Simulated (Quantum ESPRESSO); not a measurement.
# Collinear magnetic orders of FeAgO2 with Quantum ESPRESSO

A self-consistent run ends on one state, which hangs on the start. Several orders of FeAgO2 are started in Quantum ESPRESSO and their energies compared.

Program: Quantum ESPRESSO 7.5. Level of theory: LDA; plane waves with GBRV 1.5 LDA potentials, no spin-orbit coupling. Results are calculated unless marked as measured.

The database entry behind the starting cell has ideal inner coordinates that were not refined, so it need not match the best structure at ambient conditions.

### Step 1. Set-up

Symmetry: P6_3/mmc, No. 194, hexagonal system. Conventional cell: a = 3.039 Å, b = 3.039 Å, c = 12.395 Å, α = 90.00°, β = 90.00°, γ = 120.00°. Nearest to Fe lie 6 O at 2.04 Å. Nearest to Ag lie 2 O at 2.07 Å. O has 3 Fe at 2.04 Å and 1 Ag at 2.07 Å nearest. Farther neighbours and most contacts between anions are not listed.

Coordinates:

```cif
data_structure
_symmetry_space_group_name_H-M 'P6_3/mmc'
_symmetry_Int_Tables_number 194
_cell_length_a 3.0390
_cell_length_b 3.0390
_cell_length_c 12.3950
_cell_angle_alpha 90.000
_cell_angle_beta 90.000
_cell_angle_gamma 120.000
_cell_volume 99.14
loop_
_atom_site_label
_atom_site_type_symbol
_atom_site_symmetry_multiplicity
_atom_site_Wyckoff_symbol
_atom_site_fract_x
_atom_site_fract_y
_atom_site_fract_z
_atom_site_occupancy
Fe1 Fe 2 a 0.00000 0.00000 0.00000 1
Ag1 Ag 2 c 0.33333 0.66667 0.25000 1
O1 O 4 f 0.33333 0.66667 0.08330 1
```

The cell comes from the Crystallography Open Database.

### Step 2. Run 1 (ferro ++)

The signs are those of the starting moments on the seeded atoms, the atoms that are given a moment.

pw.in

```
&CONTROL
  calculation = 'scf'
  prefix = 'pwscf'
  outdir = './tmp'
  pseudo_dir = './pseudo'
  disk_io = 'nowf'
/
&SYSTEM
  ibrav = 0
  celldm(1) = 8
  nat = 8
  ntyp = 3
  ecutwfc = 40
  ecutrho = 280
  nbnd = 64
  occupations = 'smearing'
  smearing = 'fd'
  degauss = 0.00367493
  nspin = 2
  starting_magnetization(1) = 0.25
  starting_magnetization(2) = 0
  starting_magnetization(3) = 0
/
&ELECTRONS
  conv_thr = 1.6d-08
  electron_maxstep = 150
  mixing_beta = 0.3
/
ATOMIC_SPECIES
Fe     55.8450 fe_lda_v1.5.uspp.F.UPF
Ag    107.8682 ag_lda_v1.4.uspp.F.UPF
O      15.9990 o_lda_v1.2.uspp.F.UPF
CELL_PARAMETERS alat
   0.7178597115922    0.0000000000000    0.0000000000000
  -0.3589298557961    0.6216847465920    0.0000000000000
   0.0000000000000    0.0000000000000    2.9278944143421
ATOMIC_POSITIONS crystal
Fe      0.0000000000    0.0000000000    0.0000000000
Fe      0.0000000000    0.0000000000    0.5000000000
Ag      0.3333333333    0.6666666667    0.2500000000
Ag      0.6666666667    0.3333333333    0.7500000000
O       0.3333333333    0.6666666667    0.0833000000
O       0.6666666667    0.3333333333    0.5833000000
O       0.3333333333    0.6666666667    0.4167000000
O       0.6666666667    0.3333333333    0.9167000000
K_POINTS automatic
8 8 2 0 0 0
```

Run with:

```
$ OMP_NUM_THREADS=1 mpirun -n 4 pw.x -nk 4 -in pw.in > pw.out
```

The log of the run:

```text
Program PWSCF v.7.5 starts

     Message from routine setup:
     using ibrav=0 with symmetry is DISCOURAGED, use correct ibrav instead

     K-points division:     npool     =       4
     Subspace diagonalization in iterative solution of the eigenvalue problem:

     G-vector sticks info
     --------------------
     sticks:   dense  smooth     PW     G-vecs:    dense   smooth      PW
     Sum         649     367    109                53045    22877    3917

     Using Slab Decomposition

     bravais-lattice index     =            0
     lattice parameter (alat)  =       8.0000  a.u.
     unit-cell volume          =     669.0139 (a.u.)^3
     number of atoms/cell      =            8
     number of atomic types    =            3
     number of electrons       =        94.00
     number of Kohn-Sham states=           64
     kinetic-energy cutoff     =      40.0000  Ry
     charge density cutoff     =     280.0000  Ry
     scf convergence threshold =      1.6E-08
     mixing beta               =       0.3000
     number of iterations used =            8  plain     mixing
     Exchange-correlation= SLA  PZ   NOGX NOGC
                           (   1   1   0   0   0   0   0)

     celldm(1)=   8.000000  celldm(2)=   0.000000  celldm(3)=   0.000000
     celldm(4)=   0.000000  celldm(5)=   0.000000  celldm(6)=   0.000000

     crystal axes: (cart. coord. in units of alat)
               a(1) = (   0.717860   0.000000   0.000000 )
               a(2) = (  -0.358930   0.621685   0.000000 )
               a(3) = (   0.000000   0.000000   2.927894 )

     reciprocal axes: (cart. coord. in units 2 pi/alat)
               b(1) = (  1.393030  0.804266 -0.000000 )
               b(2) = (  0.000000  1.608532  0.000000 )
               b(3) = (  0.000000 -0.000000  0.341542 )

     PseudoPot. # 1 for Fe read from file:
     fe_lda_v1.5.uspp.F.UPF
     Pseudo is Ultrasoft + core correction, Zval = 16.0
     Generated by new atomic code, or converted to UPF format
     Using radial grid of  861 points,  6 beta functions with:
                l(1) =   0
                l(2) =   0
                l(3) =   1
                l(4) =   1
                l(5) =   2
                l(6) =   2
     Q(r) pseudized with  8 coefficients,  rinner =    1.000   1.000   1.000
                                                       1.000   1.000

     PseudoPot. # 2 for Ag read from file:
     ag_lda_v1.4.uspp.F.UPF
     Pseudo is Ultrasoft + core correction, Zval = 19.0
     Generated by new atomic code, or converted to UPF format
     Using radial grid of  887 points,  6 beta functions with:
                l(1) =   0
                l(2) =   0
                l(3) =   1
                l(4) =   1
                l(5) =   2
                l(6) =   2
     Q(r) pseudized with  6 coefficients,  rinner =    1.300   1.300   1.300
                                                       1.300   1.300

     PseudoPot. # 3 for O  read from file:
     o_lda_v1.2.uspp.F.UPF
     Pseudo is Ultrasoft + core correction, Zval =  6.0
     Generated by new atomic code, or converted to UPF format
     Using radial grid of  737 points,  5 beta functions with:
                l(1) =   0
                l(2) =   0
                l(3) =   1
                l(4) =   1
                l(5) =   2
     Q(r) pseudized with  8 coefficients,  rinner =    0.900   0.900   0.900
                                                       0.900   0.900

     atomic species   valence    mass     pseudopotential
     Fe               16.00    55.84500     Fe( 1.00)
     Ag               19.00   107.86820     Ag( 1.00)
     O                 6.00    15.99900     O ( 1.00)

     Starting magnetic structure
     atomic species   magnetization
     Fe              0.250
     Ag              0.000
     O               0.000

     24 Sym. Ops., with inversion, found (12 have fractional translation)

   Cartesian axes

     site n.     atom                  positions (alat units)
         1        Fe     tau(   1) = (   0.0000000   0.0000000   0.0000000  )
         2        Fe     tau(   2) = (   0.0000000   0.0000000   1.4639472  )
         3        Ag     tau(   3) = (  -0.0000000   0.4144565   0.7319736  )
         4        Ag     tau(   4) = (   0.3589299   0.2072282   2.1959208  )
         5        O      tau(   5) = (  -0.0000000   0.4144565   0.2438936  )
         6        O      tau(   6) = (   0.3589299   0.2072282   1.7078408  )
         7        O      tau(   7) = (  -0.0000000   0.4144565   1.2200536  )
         8        O      tau(   8) = (   0.3589299   0.2072282   2.6840008  )

     number of k points=    20  Fermi-Dirac smearing, width (Ry)=  0.0037
                       cart. coord. in units 2pi/alat
        k(    1) = (   0.0000000   0.0000000   0.0000000), wk =   0.0078125
        k(    2) = (   0.0000000   0.0000000  -0.1707712), wk =   0.0078125
        k(    3) = (   0.0000000   0.2010665   0.0000000), wk =   0.0468750
        k(    4) = (   0.0000000   0.2010665  -0.1707712), wk =   0.0468750
        k(    5) = (   0.0000000   0.4021331   0.0000000), wk =   0.0468750
        [... 15 further k-points ...]

     Dense  grid:    53045 G-vectors     FFT dimensions: (  32,  32, 128)

     Smooth grid:    22877 G-vectors     FFT dimensions: (  24,  24,  96)

     Check: negative core charge=   -0.000026
     Generating pointlists ...
     new r_m :   0.1984 (alat units)  1.5869 (a.u.) for type    1
     new r_m :   0.2013 (alat units)  1.6107 (a.u.) for type    2
     new r_m :   0.1984 (alat units)  1.5869 (a.u.) for type    3

     Initial potential from superposition of free atoms

     starting charge      90.9999, renormalised to      94.0000
     Starting wfcs are   68 randomized atomic wfcs

     Self-consistent Calculation

     iteration #  1     ecut=    40.00 Ry     beta= 0.30
     Davidson diagonalization with overlap
     ethr =  1.00E-02,  avg # of iterations =  4.2

     total energy              =   -1185.65359257 Ry
     estimated scf accuracy    <      83.16311199 Ry

     total magnetization       =     0.26 Bohr mag/cell
     absolute magnetization    =     0.91 Bohr mag/cell

     iteration #  2     ecut=    40.00 Ry     beta= 0.30
     Davidson diagonalization with overlap
     ethr =  1.00E-02,  avg # of iterations =  4.6

     total energy              =   -1213.99480410 Ry
     estimated scf accuracy    <     196.46047686 Ry

     total magnetization       =     0.24 Bohr mag/cell
     absolute magnetization    =     0.35 Bohr mag/cell

     iteration #  3     ecut=    40.00 Ry     beta= 0.30
     Davidson diagonalization with overlap
     ethr =  1.00E-02,  avg # of iterations =  5.1

     total energy              =   -1219.71995497 Ry
     estimated scf accuracy    <      25.04136946 Ry

     total magnetization       =     4.99 Bohr mag/cell
     absolute magnetization    =     5.10 Bohr mag/cell

     [... further iterations left out ...]

     iteration # 19     ecut=    40.00 Ry     beta= 0.30
     Davidson diagonalization with overlap
     ethr =  6.74E-09,  avg # of iterations =  2.5

     total energy              =   -1221.01717061 Ry
     estimated scf accuracy    <       0.00000262 Ry

     total magnetization       =     8.25 Bohr mag/cell
     absolute magnetization    =     8.26 Bohr mag/cell

     iteration # 20     ecut=    40.00 Ry     beta= 0.30
     Davidson diagonalization with overlap
     ethr =  2.78E-09,  avg # of iterations =  2.0

     total energy              =   -1221.01717343 Ry
     estimated scf accuracy    <       0.00000105 Ry

     total magnetization       =     8.28 Bohr mag/cell
     absolute magnetization    =     8.28 Bohr mag/cell

     iteration # 21     ecut=    40.00 Ry     beta= 0.30
     Davidson diagonalization with overlap
     ethr =  1.12E-09,  avg # of iterations =  1.6

     total energy              =   -1221.01717362 Ry
     estimated scf accuracy    <       0.00000008 Ry

     total magnetization       =     8.27 Bohr mag/cell
     absolute magnetization    =     8.27 Bohr mag/cell

     iteration # 22     ecut=    40.00 Ry     beta= 0.30
     Davidson diagonalization with overlap
     ethr =  8.59E-11,  avg # of iterations =  2.8

     Magnetic moment per site  (integrated on atomic sphere of radius R)
     atom   1 (R=0.198)  charge= 13.1809  magn=  3.3385
     atom   2 (R=0.198)  charge= 13.1809  magn=  3.3385
     atom   3 (R=0.201)  charge= 15.3198  magn=  0.0332
     atom   4 (R=0.201)  charge= 15.3198  magn=  0.0332
     atom   5 (R=0.198)  charge=  5.5059  magn=  0.2022
     atom   6 (R=0.198)  charge=  5.5059  magn=  0.2022
     atom   7 (R=0.198)  charge=  5.5059  magn=  0.2022
     atom   8 (R=0.198)  charge=  5.5059  magn=  0.2022

     End of self-consistent calculation

     [... lines left out ...]
     the Fermi energy is    11.4965 ev

!    total energy              =   -1221.01717395 Ry
     estimated scf accuracy    <       0.00000001 Ry
     smearing contrib. (-TS)   =      -0.00596137 Ry
     internal energy E=F+TS    =   -1221.01121258 Ry

     The total energy is F=E-TS. E is the sum of the following terms:
     one-electron contribution =    -638.72171779 Ry
     hartree contribution      =     361.11006511 Ry
     xc contribution           =    -143.22164001 Ry
     ewald contribution        =    -800.17791989 Ry

     total magnetization       =     8.27 Bohr mag/cell
     absolute magnetization    =     8.28 Bohr mag/cell

     convergence has been achieved in  22 iterations

=------------------------------------------------------------------------------=
   JOB DONE.
=------------------------------------------------------------------------------=
```

It took 46 s on 4 MPI ranks of AMD EPYC 9R14 (Zen 4), shared host; peak memory 0.71 GiB.

Spin moment in the atom's sphere by atom:

```tsv
atom	spin moment in the atom's sphere (μB)
Fe1	3.34
Fe2	3.34
Ag3	0.03
Ag4	0.03
O5	0.20
O6	0.20
O7	0.20
O8	0.20
```

Read from the output:

```
smearing term TS       : 0.08111 eV
magnetization          : 8.273 μB
absolute magnetization : 8.276 μB
final state            : ferromagnetic
```

Spin density in the ac plane at fractional y = 0.333, with atoms of Ag and O within 0.2 Å of it.

Values in e/Å³, 24 rows by 16 columns, each cell a mean:
```
0.05 0.10 0.13 0.13 0.10 0.06 0.03 0.01 0.02 0.04 0.07 0.08 0.05 0.02 0.01 0.02
0.01 0.02 0.03 0.03 0.02 0.01 0.01 0.02 0.08 0.22 0.36 0.39 0.27 0.12 0.04 0.01
0.00 0.00 0.00 0.00 0.00 0.00 0.01 0.02 0.06 0.12 0.18 0.19 0.14 0.07 0.03 0.01
0.00 0.00 0.00 0.00 0.00 0.00 0.00 0.01 0.01 0.01 0.02 0.02 0.02 0.01 0.01 0.01
0.00 0.00 0.00 0.00 0.00 0.00 0.00 0.00 0.00 0.01 0.02 0.03 0.01 0.00 0.00 0.00
0.01 0.00 0.00 0.00 0.00 0.00 0.01 0.01 0.01 0.02 0.04 0.04 0.02 0.01 0.01 0.01
0.00 0.00 0.00 0.00 0.00 0.00 0.00 0.01 0.01 0.01 0.04 0.05 0.02 0.01 0.01 0.01
0.00 0.00 0.00 0.00 0.00 0.00 0.00 0.00 0.00 0.01 0.01 0.01 0.01 0.00 0.00 0.00
0.00 0.00 0.00 0.00 0.00 0.00 0.01 0.01 0.02 0.03 0.04 0.05 0.04 0.02 0.01 0.01
0.01 0.01 0.01 0.01 0.01 0.00 0.01 0.03 0.08 0.20 0.30 0.32 0.23 0.11 0.04 0.01
0.02 0.04 0.06 0.06 0.04 0.02 0.01 0.02 0.06 0.16 0.27 0.29 0.20 0.08 0.03 0.01
0.07 0.13 0.17 0.17 0.14 0.08 0.04 0.02 0.01 0.01 0.02 0.02 0.01 0.01 0.01 0.03
0.05 0.08 0.09 0.10 0.08 0.06 0.03 0.02 0.01 0.00 0.00 0.00 0.00 0.00 0.01 0.03
0.01 0.01 0.01 0.01 0.01 0.01 0.01 0.00 0.00 0.00 0.00 0.00 0.00 0.00 0.00 0.01
0.00 0.01 0.01 0.01 0.01 0.01 0.00 0.00 0.00 0.00 0.00 0.00 0.00 0.00 0.00 0.00
0.00 0.00 0.00 0.00 0.00 0.00 0.00 0.00 0.00 0.00 0.00 0.00 0.00 0.00 0.00 0.00
0.00 0.00 0.00 0.00 0.00 0.00 0.00 0.00 0.00 0.00 0.00 0.00 0.00 0.00 0.00 0.00
0.01 0.01 0.01 0.01 0.01 0.01 0.00 0.00 0.00 0.00 0.00 0.00 0.00 0.00 0.00 0.00
0.00 0.00 0.01 0.01 0.00 0.00 0.00 0.00 0.00 0.00 0.00 0.00 0.00 0.00 0.00 0.00
0.00 0.00 0.00 0.00 0.00 0.00 0.00 0.00 0.00 0.00 0.00 0.00 0.00 0.00 0.00 0.00
0.00 0.00 0.00 0.00 0.00 0.00 0.00 0.00 0.00 0.00 0.00 0.00 0.00 0.00 0.00 0.00
0.01 0.01 0.01 0.01 0.01 0.01 0.00 0.00 0.00 0.00 0.00 0.00 0.00 0.00 0.00 0.00
0.02 0.03 0.03 0.03 0.03 0.02 0.01 0.01 0.00 0.00 0.00 0.00 0.00 0.00 0.01 0.01
0.07 0.12 0.15 0.15 0.12 0.08 0.04 0.02 0.01 0.00 0.00 0.00 0.00 0.01 0.02 0.04
```
Columns run along a (3.0 Å), rows up along c (12.4 Å). Atoms in or near the plane, at fractional coordinates: Ag at (0.67, 0.75), O at (0.67, 0.58), O at (0.67, 0.92).

Valence density in the ac plane at fractional y = 0.333, with atoms of Ag and O within 0.2 Å of it. It is the smooth field of the valence electrons, not physical close to the nuclei.

Ten steps, logarithmic in the rise over the least value, from '0' (0 e/Å³) to '9' (13 e/Å³), each cell a mean:
```
2222222344555432
2111123467888653
1100012457777643
1000001233444321
2100112457777643
3211124689999975
3111124689999864
1000012345555432
1000011234555432
2100113467888653
2221223457777643
2333322223333322
2333322111001111
2333322100000011
1222221100000001
1111110000000000
2222221100000011
3444433211001112
3344432111000112
1122211000000001
1111111000000000
2233321100000011
2333322110000011
2333322111111112
```
Columns run along a (3.0 Å), rows up along c (12.4 Å). Atoms in or near the plane, at fractional coordinates: Ag at (0.67, 0.75), O at (0.67, 0.58), O at (0.67, 0.92).

(Part 1 of 2 ends here.)

[Logs and program files are shortened in this print: banners, set-up blocks, solver, clock and traceback lines can be left out without a mark of their own.]

[Logs are printed without paths, hosts, clocks, repeated set-up lines and the standing remarks that a program may print on its own settings, such as how far it seeks lower states.]

[Hosts, paths, dates, database ids (printed as entryN), source tags and the programs' standing remarks are cut or masked in the printed files.]

[Where a cell is said to come from a database of computed structures, the database is the Materials Project.]
